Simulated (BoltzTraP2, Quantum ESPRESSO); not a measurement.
## K2Te: deformation potentials from strained cells

Wanted: volume and shear deformation potentials of K2Te, with elastic constants from the same runs. The cell was relaxed beforehand at this level; its volume lies 9.9 % under that of the starting entry.

Main program and level: Quantum ESPRESSO 7.5; DFT LDA, scalar-relativistic, plane waves, GBRV ultrasoft pseudopotentials.

Report form: the programs' logs are mostly left out.

The database entry behind the starting cell differs from later determinations by our own check (0.1 to 0.3 % short, probably kX units), so it need not match the best structure at ambient conditions.

## (1) Set-up

Symmetry: Fm-3m, No. 225, cubic system. The conventional cell has a = 7.873 Å, b = 7.873 Å, c = 7.873 Å, α = 90.00°, β = 90.00°, γ = 90.00°. K has 4 Te at 3.41 Å nearest. Te has 8 K at 3.41 Å nearest. Farther neighbours and most contacts between anions are not listed.

## (2) Ground state

The self-consistent density of the unstrained cell, on which its band runs build.

scf.in

```
&control
   calculation = 'scf'
   prefix = 'x'
   outdir = './tmp'
   pseudo_dir = './pseudo'
   tprnfor = .true.
   tstress = .true.
/
&system
   ibrav = 0
   nat = 3
   ntyp = 2
   ecutwfc = 40.0
   ecutrho = 240.0
   occupations = 'fixed'
   nbnd = 14
/
&electrons
   conv_thr = 1.0d-12
   mixing_beta = 0.7
   electron_maxstep = 100
/
ATOMIC_SPECIES
 K      39.0983  K.upf
 Te    127.6000  Te.upf
CELL_PARAMETERS angstrom
     0.000000000    3.936722228    3.936722228
     3.936722228    0.000000000    3.936722228
     3.936722228    3.936722228    0.000000000
ATOMIC_POSITIONS crystal
 K      0.250000000   0.250000000   0.250000000
 K      0.750000000   0.750000000   0.750000000
 Te     0.000000000   0.000000000   0.000000000
K_POINTS automatic
 6 6 6 0 0 0
```

Started as:

```
$ OMP_NUM_THREADS=1 mpirun -n 4 pw.x -nk 4 -in scf.in > scf.out
```

The job ended after 15 s (4 MPI ranks of Arm Neoverse V2, shared host; peak memory 0.13 GiB).

This step gave:

```yaml
free_energy: -1914.2360 eV
energy_per_atom: -638.0787 eV
volume_per_atom: 40.67 Å³
pressure: -0.331 GPa
gap_on_the_ground_state_mesh: 2.187 eV
```

At this level the gap is 2.19 eV on the k-mesh of the self-consistent run, which can miss the band edges.

## (3) Effective masses

Central differences along 13 directions give the curvature at each extremum. Two step lengths are used, which the caption names.

bands.in

```
&control
  verbosity = 'high'
   calculation = 'bands'
   prefix = 'x'
   outdir = './tmp'
   pseudo_dir = './pseudo'
/
&system
  nbnd = 21
   ibrav = 0
   nat = 3
   ntyp = 2
   ecutwfc = 40.0
   ecutrho = 240.0
   occupations = 'fixed'
/
&electrons
  diago_full_acc = .true.
  diago_thr_init = 1.0d-9
   conv_thr = 1.0d-12
   mixing_beta = 0.7
   electron_maxstep = 100
/
ATOMIC_SPECIES
 K      39.0983  K.upf
 Te    127.6000  Te.upf
CELL_PARAMETERS angstrom
     0.000000000    3.936722228    3.936722228
     3.936722228    0.000000000    3.936722228
     3.936722228    3.936722228    0.000000000
ATOMIC_POSITIONS crystal
 K      0.250000000   0.250000000   0.250000000
 K      0.750000000   0.750000000   0.750000000
 Te     0.000000000   0.000000000   0.000000000
K_POINTS crystal
 159
   0.000000000  0.000000000  0.000000000 1
   0.000000000  0.005012390  0.005012390 1
   0.005012390  0.000000000  0.005012390 1
   0.005012390  0.005012390  0.000000000 1
   0.003544295  0.003544295  0.007088591 1
  -0.003544295  0.003544295  0.000000000 1
   0.003544295  0.007088591  0.003544295 1
  -0.003544295  0.000000000  0.003544295 1
      [... 151 more points cut here ...]
```

Started as:

```
$ OMP_NUM_THREADS=1 mpirun -n 4 pw.x -nk 4 -in bands.in > bands.out
```

It took 76 s on 4 MPI ranks; peak memory 0.09 GiB.

This step gave:

```yaml
gap: 2.186 eV
least_direct_gap_at_the_extrema: 2.303 eV
```

Principal masses from central differences at 0.008 and 0.03 1/Å; none where several bands meet, where no mass tensor could be fitted or where the gap at the point is too small for a parabola; 0.04 and 0.08 1/Å away from Γ, where the plane-wave count jumps with k. Band extrema:

```csv
band,point,k1,k2,k3,valleys in the zone,degeneracy,E - E_VBM (eV),direct gap there (eV),m1 (m_e),m2 (m_e),m3 (m_e),DOS mass of one valley (m_e),conductivity mass (m_e),non-parabolicity (1/eV)
conduction,Γ,0,0,0,1,1,2.186,2.303,0.279,0.279,0.279,0.279,0.279,-
conduction,X,0,-0.5,-0.5,3,1,2.959,2.963,0.643,0.937,0.937,0.827,0.813,-
valence,Γ-K 0.97,0,0.365,-0.365,12,1,0,3.307,2.84,15.6,22.6,9.98,6.51,-
```

The refined gap is 2.186 eV, within a few meV of the value on the ground-state mesh. Spin–orbit coupling is left out, and with these heavy atoms it can move the edges and change the masses.

## (4) Ground state of the strained cell: uniform, +1 %

Uniform scaling of the cell gives the volume potentials and the stiffness against it.

The cell differs from the one that the last finished run ended in (a 5.567 → 5.623 Å, b 5.567 → 5.623 Å, c 5.567 → 5.623 Å).

scf.in: that of step 2 with these lines changed.

```diff
@@ -18,3 +18,3 @@
 &electrons
-   conv_thr = 1.0d-12
+   conv_thr = 1.0d-10
    mixing_beta = 0.7
@@ -26,5 +26,5 @@
 CELL_PARAMETERS angstrom
-     0.000000000    3.936722228    3.936722228
-     3.936722228    0.000000000    3.936722228
-     3.936722228    3.936722228    0.000000000
+     0.000000000    3.976089450    3.976089450
+     3.976089450    0.000000000    3.976089450
+     3.976089450    3.976089450    0.000000000
 ATOMIC_POSITIONS crystal
@@ -34,2 +34,2 @@
 K_POINTS automatic
- 6 6 6 0 0 0
+ 4 4 4 0 0 0
```

Started as:

```
$ OMP_NUM_THREADS=1 mpirun -n 4 pw.x -nk 4 -in scf.in > scf.out
```

Wall time 6.9 s (4 MPI ranks); peak memory 0.21 GiB; 27 s of CPU time.

The run ends at a pressure of -0.82 GPa.

## (5) Strained cell: uniform, +1 %

The levels at the band extrema in this cell.

bands.in

```
&control
  verbosity = 'high'
   calculation = 'bands'
   prefix = 'x'
   outdir = './tmp'
   pseudo_dir = './pseudo'
/
&system
  nbnd = 18
   ibrav = 0
   nat = 3
   ntyp = 2
   ecutwfc = 40.0
   ecutrho = 240.0
   occupations = 'fixed'
/
&electrons
  diago_full_acc = .true.
  diago_thr_init = 1.0d-9
   conv_thr = 1.0d-10
   mixing_beta = 0.7
   electron_maxstep = 100
/
ATOMIC_SPECIES
 K      39.0983  K.upf
 Te    127.6000  Te.upf
CELL_PARAMETERS angstrom
     0.000000000    3.976089450    3.976089450
     3.976089450    0.000000000    3.976089450
     3.976089450    3.976089450    0.000000000
ATOMIC_POSITIONS crystal
 K      0.250000000   0.250000000   0.250000000
 K      0.750000000   0.750000000   0.750000000
 Te     0.000000000   0.000000000   0.000000000
K_POINTS crystal
 7
   0.000000000  0.000000000  0.000000000 1
   0.000000000 -0.365011137  0.365011137 1
  -0.365011137  0.000000000  0.365011137 1
  -0.365011137  0.365011137  0.000000000 1
  -0.365011137  0.269977726 -0.365011137 1
  -0.365011137 -0.365011137  0.269977726 1
   0.269977726 -0.365011137 -0.365011137 1
```

Started as:

```
$ OMP_NUM_THREADS=1 mpirun -n 4 pw.x -nk 4 -in bands.in > bands.out
```

Wall time 3.7 s (4 MPI ranks); peak memory 0.21 GiB; 15 s of CPU time.

From the highest filled level of the list; bands 1 to 12 are filled. Levels at the listed points:

```csv
k1,k2,k3,band 10 (eV),band 11 (eV),band 12 (eV),band 13 (eV),band 14 (eV),band 15 (eV)
0,0,0,-0.0962,-0.0962,-0.0962,2.122,4.847,4.847
0,-0.365,0.365,-0.6507,-0.3368,0,3.313,4.604,5.721
-0.365,0,0.365,-0.6507,-0.3368,0,3.313,4.604,5.721
-0.365,0.365,0,-0.6507,-0.3368,0,3.313,4.604,5.721
-0.365,0.27,-0.365,-0.6507,-0.3368,0,3.313,4.604,5.721
-0.365,-0.365,0.27,-0.6507,-0.3368,0,3.313,4.604,5.721
0.27,-0.365,-0.365,-0.6507,-0.3368,0,3.313,4.604,5.721
```

## (6) Ground state of the strained cell: uniform, -1 %

The same strain reversed: the difference of the two runs gives the linear term.

The cell differs from the one that the last finished run ended in (a 5.623 → 5.512 Å, b 5.623 → 5.512 Å, c 5.623 → 5.512 Å).

scf.in: that of step 4 with these lines changed.

```diff
@@ -26,5 +26,5 @@
 CELL_PARAMETERS angstrom
-     0.000000000    3.976089450    3.976089450
-     3.976089450    0.000000000    3.976089450
-     3.976089450    3.976089450    0.000000000
+     0.000000000    3.897355006    3.897355006
+     3.897355006    0.000000000    3.897355006
+     3.897355006    3.897355006    0.000000000
 ATOMIC_POSITIONS crystal
```

Started as:

```
$ OMP_NUM_THREADS=1 mpirun -n 4 pw.x -nk 4 -in scf.in > scf.out
```

Elapsed: 9 s, on 4 MPI ranks; peak memory 0.21 GiB; 36 s of CPU time.

The run ends at a pressure of 0.24 GPa.

## (7) Strained cell: uniform, -1 %

bands.in: that of step 5 with these lines changed.

```diff
@@ -27,5 +27,5 @@
 CELL_PARAMETERS angstrom
-     0.000000000    3.976089450    3.976089450
-     3.976089450    0.000000000    3.976089450
-     3.976089450    3.976089450    0.000000000
+     0.000000000    3.897355006    3.897355006
+     3.897355006    0.000000000    3.897355006
+     3.897355006    3.897355006    0.000000000
 ATOMIC_POSITIONS crystal
```

Started as:

```
$ OMP_NUM_THREADS=1 mpirun -n 4 pw.x -nk 4 -in bands.in > bands.out
```

The job ended after 3.6 s (4 MPI ranks; peak memory 0.21 GiB).

From the highest filled level of the list; bands 1 to 12 are filled. Levels at the listed points:

```csv
k1,k2,k3,band 10 (eV),band 11 (eV),band 12 (eV),band 13 (eV),band 14 (eV),band 15 (eV)
0,0,0,-0.1417,-0.1417,-0.1417,2.25,4.835,4.835
0,-0.365,0.365,-0.7008,-0.3524,0,3.296,4.717,5.801
-0.365,0,0.365,-0.7008,-0.3524,0,3.296,4.717,5.801
-0.365,0.365,0,-0.7008,-0.3524,0,3.296,4.717,5.801
-0.365,0.27,-0.365,-0.7008,-0.3524,0,3.296,4.717,5.801
-0.365,-0.365,0.27,-0.7008,-0.3524,0,3.296,4.717,5.801
0.27,-0.365,-0.365,-0.7008,-0.3524,0,3.296,4.717,5.801
```

## (8) Ground state of the strained cell: along z, +1 %

A stretch along z lowers the symmetry: it can split degenerate edges and shift valleys on the z axis against those on x and y.

The cell differs from the one that the last finished run ended in (a 5.512 → 5.595 Å, b 5.512 → 5.595 Å, c 5.512 → 5.567 Å, γ 60.0 → 59.7°).

scf.in: that of step 6 with these lines changed.

```diff
@@ -26,5 +26,5 @@
 CELL_PARAMETERS angstrom
-     0.000000000    3.897355006    3.897355006
-     3.897355006    0.000000000    3.897355006
-     3.897355006    3.897355006    0.000000000
+     0.000000000    3.936722228    3.976089450
+     3.936722228    0.000000000    3.976089450
+     3.936722228    3.936722228    0.000000000
 ATOMIC_POSITIONS crystal
```

Started as:

```
$ OMP_NUM_THREADS=1 mpirun -n 4 pw.x -nk 4 -in scf.in > scf.out
```

Elapsed: 11 s, on 4 MPI ranks; peak memory 0.21 GiB.

The run ends at a pressure of -0.50 GPa.

## (9) Strained cell: along z, +1 %

bands.in: that of step 7 with these lines changed.

```diff
@@ -27,5 +27,5 @@
 CELL_PARAMETERS angstrom
-     0.000000000    3.897355006    3.897355006
-     3.897355006    0.000000000    3.897355006
-     3.897355006    3.897355006    0.000000000
+     0.000000000    3.936722228    3.976089450
+     3.936722228    0.000000000    3.976089450
+     3.936722228    3.936722228    0.000000000
 ATOMIC_POSITIONS crystal
```

Started as:

```
$ OMP_NUM_THREADS=1 mpirun -n 4 pw.x -nk 4 -in bands.in > bands.out
```

The job ended after 3.6 s (4 MPI ranks; peak memory 0.21 GiB; 14 s of CPU time).

From the highest filled level of the list; bands 1 to 12 are filled. Levels at the listed points:

```csv
k1,k2,k3,band 10 (eV),band 11 (eV),band 12 (eV),band 13 (eV),band 14 (eV),band 15 (eV)
0,0,0,-0.1298,-0.1176,-0.1176,2.152,4.811,4.854
0,-0.365,0.365,-0.6733,-0.3558,-0.0173,3.297,4.618,5.725
-0.365,0,0.365,-0.6733,-0.3558,-0.0173,3.297,4.618,5.725
-0.365,0.365,0,-0.6886,-0.3494,0,3.298,4.655,5.763
-0.365,0.27,-0.365,-0.6733,-0.3558,-0.0173,3.297,4.618,5.725
-0.365,-0.365,0.27,-0.6886,-0.3494,0,3.298,4.655,5.763
0.27,-0.365,-0.365,-0.6733,-0.3558,-0.0173,3.297,4.618,5.725
```

## (10) Ground state of the strained cell: along z, -1 %

The opposite sign, so that central differences cancel the even orders.

The cell differs from the one that the last finished run ended in (a 5.595 → 5.540 Å, b 5.595 → 5.540 Å, α 60.2 → 59.8°, β 60.2 → 59.8°, γ 59.7 → 60.3°).

scf.in: that of step 8 with these lines changed.

```diff
@@ -26,4 +26,4 @@
 CELL_PARAMETERS angstrom
-     0.000000000    3.936722228    3.976089450
-     3.936722228    0.000000000    3.976089450
+     0.000000000    3.936722228    3.897355006
+     3.936722228    0.000000000    3.897355006
      3.936722228    3.936722228    0.000000000
```

Started as:

```
$ OMP_NUM_THREADS=1 mpirun -n 4 pw.x -nk 4 -in scf.in > scf.out
```

Elapsed: 11 s, on 4 MPI ranks; peak memory 0.21 GiB; 44 s of CPU time.

The run ends at a pressure of -0.15 GPa.

## (11) Strained cell: along z, -1 %

bands.in: that of step 9 with these lines changed.

```diff
@@ -27,4 +27,4 @@
 CELL_PARAMETERS angstrom
-     0.000000000    3.936722228    3.976089450
-     3.936722228    0.000000000    3.976089450
+     0.000000000    3.936722228    3.897355006
+     3.936722228    0.000000000    3.897355006
      3.936722228    3.936722228    0.000000000
```

Started as:

```
$ OMP_NUM_THREADS=1 mpirun -n 4 pw.x -nk 4 -in bands.in > bands.out
```

It took 3.7 s on 4 MPI ranks; peak memory 0.21 GiB; 14 s of CPU time.

From the highest filled level of the list; bands 1 to 12 are filled. Levels at the listed points:

```csv
k1,k2,k3,band 10 (eV),band 11 (eV),band 12 (eV),band 13 (eV),band 14 (eV),band 15 (eV)
0,0,0,-0.1351,-0.1351,-0.1231,2.2,4.813,4.856
0,-0.365,0.365,-0.6945,-0.351,0,3.298,4.686,5.782
-0.365,0,0.365,-0.6945,-0.351,0,3.298,4.686,5.782
-0.365,0.365,0,-0.6791,-0.3573,-0.0174,3.297,4.65,5.744
-0.365,0.27,-0.365,-0.6945,-0.351,0,3.298,4.686,5.782
-0.365,-0.365,0.27,-0.6791,-0.3573,-0.0174,3.297,4.65,5.744
0.27,-0.365,-0.365,-0.6945,-0.351,0,3.298,4.686,5.782
```

## (12) Ground state of the strained cell: shear along [111], +1 %

A shear along [111] gives the trigonal potential and C44. The ions follow it, since the sublattices can shift against each other.

The cell differs from the one that the last finished run ended in (a 5.540 → 5.624 Å, b 5.540 → 5.624 Å, c 5.567 → 5.624 Å, α 59.8 → 58.7°, β 59.8 → 58.7°, γ 60.3 → 58.7°).

relax.in

```
&control
   calculation = 'relax'
   prefix = 'x'
   outdir = './tmp'
   pseudo_dir = './pseudo'
   tprnfor = .true.
   tstress = .true.
   forc_conv_thr = 2.0d-05
   etot_conv_thr = 1.0d-07
   nstep = 40
/
&system
   ibrav = 0
   nat = 3
   ntyp = 2
   ecutwfc = 40.0
   ecutrho = 240.0
   occupations = 'fixed'
   nbnd = 14
/
&electrons
   conv_thr = 1.0d-10
   mixing_beta = 0.7
   electron_maxstep = 100
/
&ions
/
ATOMIC_SPECIES
 K      39.0983  K.upf
 Te    127.6000  Te.upf
CELL_PARAMETERS angstrom
     0.078734445    3.976089450    3.976089450
     3.976089450    0.078734445    3.976089450
     3.976089450    3.976089450    0.078734445
ATOMIC_POSITIONS crystal
 K      0.250000000   0.250000000   0.250000000
 K      0.750000000   0.750000000   0.750000000
 Te     0.000000000   0.000000000   0.000000000
K_POINTS automatic
 4 4 4 0 0 0
```

Started as:

```
$ OMP_NUM_THREADS=1 mpirun -n 4 pw.x -nk 4 -in relax.in > relax.out
```

It took 46 s on 4 MPI ranks; peak memory 0.21 GiB; 3.1 min of CPU time.

The relaxation ends 0.7 meV an atom lower, with a largest force of 1.2e-4 eV/Å.

## (13) Strained cell: shear along [111], +1 %

bands.in: that of step 11 with these lines changed.

```diff
@@ -27,8 +27,8 @@
 CELL_PARAMETERS angstrom
-     0.000000000    3.936722228    3.897355006
-     3.936722228    0.000000000    3.897355006
-     3.936722228    3.936722228    0.000000000
+     0.078734445    3.976089450    3.976089450
+     3.976089450    0.078734445    3.976089450
+     3.976089450    3.976089450    0.078734445
 ATOMIC_POSITIONS crystal
- K      0.250000000   0.250000000   0.250000000
- K      0.750000000   0.750000000   0.750000000
+ K      0.247701171   0.247701171   0.247701171
+ K      0.752298829   0.752298829   0.752298829
  Te     0.000000000   0.000000000   0.000000000
```

Started as:

```
$ OMP_NUM_THREADS=1 mpirun -n 4 pw.x -nk 4 -in bands.in > bands.out
```

It took 3.8 s on 4 MPI ranks; peak memory 0.21 GiB.

From the highest filled level of the list; bands 1 to 12 are filled. Levels at the listed points:

```csv
k1,k2,k3,band 10 (eV),band 11 (eV),band 12 (eV),band 13 (eV),band 14 (eV),band 15 (eV)
0,0,0,-0.1856,-0.1152,-0.1152,2.16,4.823,4.823
0,-0.365,0.365,-0.6937,-0.3558,-0.0443,3.288,4.643,5.688
-0.365,0,0.365,-0.6937,-0.3558,-0.0443,3.288,4.643,5.688
-0.365,0.365,0,-0.6937,-0.3558,-0.0443,3.288,4.643,5.688
-0.365,0.27,-0.365,-0.7014,-0.379,0,3.276,4.63,5.777
-0.365,-0.365,0.27,-0.7014,-0.379,0,3.276,4.63,5.777
0.27,-0.365,-0.365,-0.7014,-0.379,0,3.276,4.63,5.777
```

(Continued in part 2 of 2.)

[Launcher and loader lines and one remark on files are left out of these logs.]

[Logs are printed without paths, hosts, clocks, repeated set-up lines and the standing remarks that a program may print on its own settings, such as how far it seeks lower states.]

[Hosts, paths, dates, database ids (printed as entryN), source tags and the programs' standing remarks are cut or masked in the printed files.]
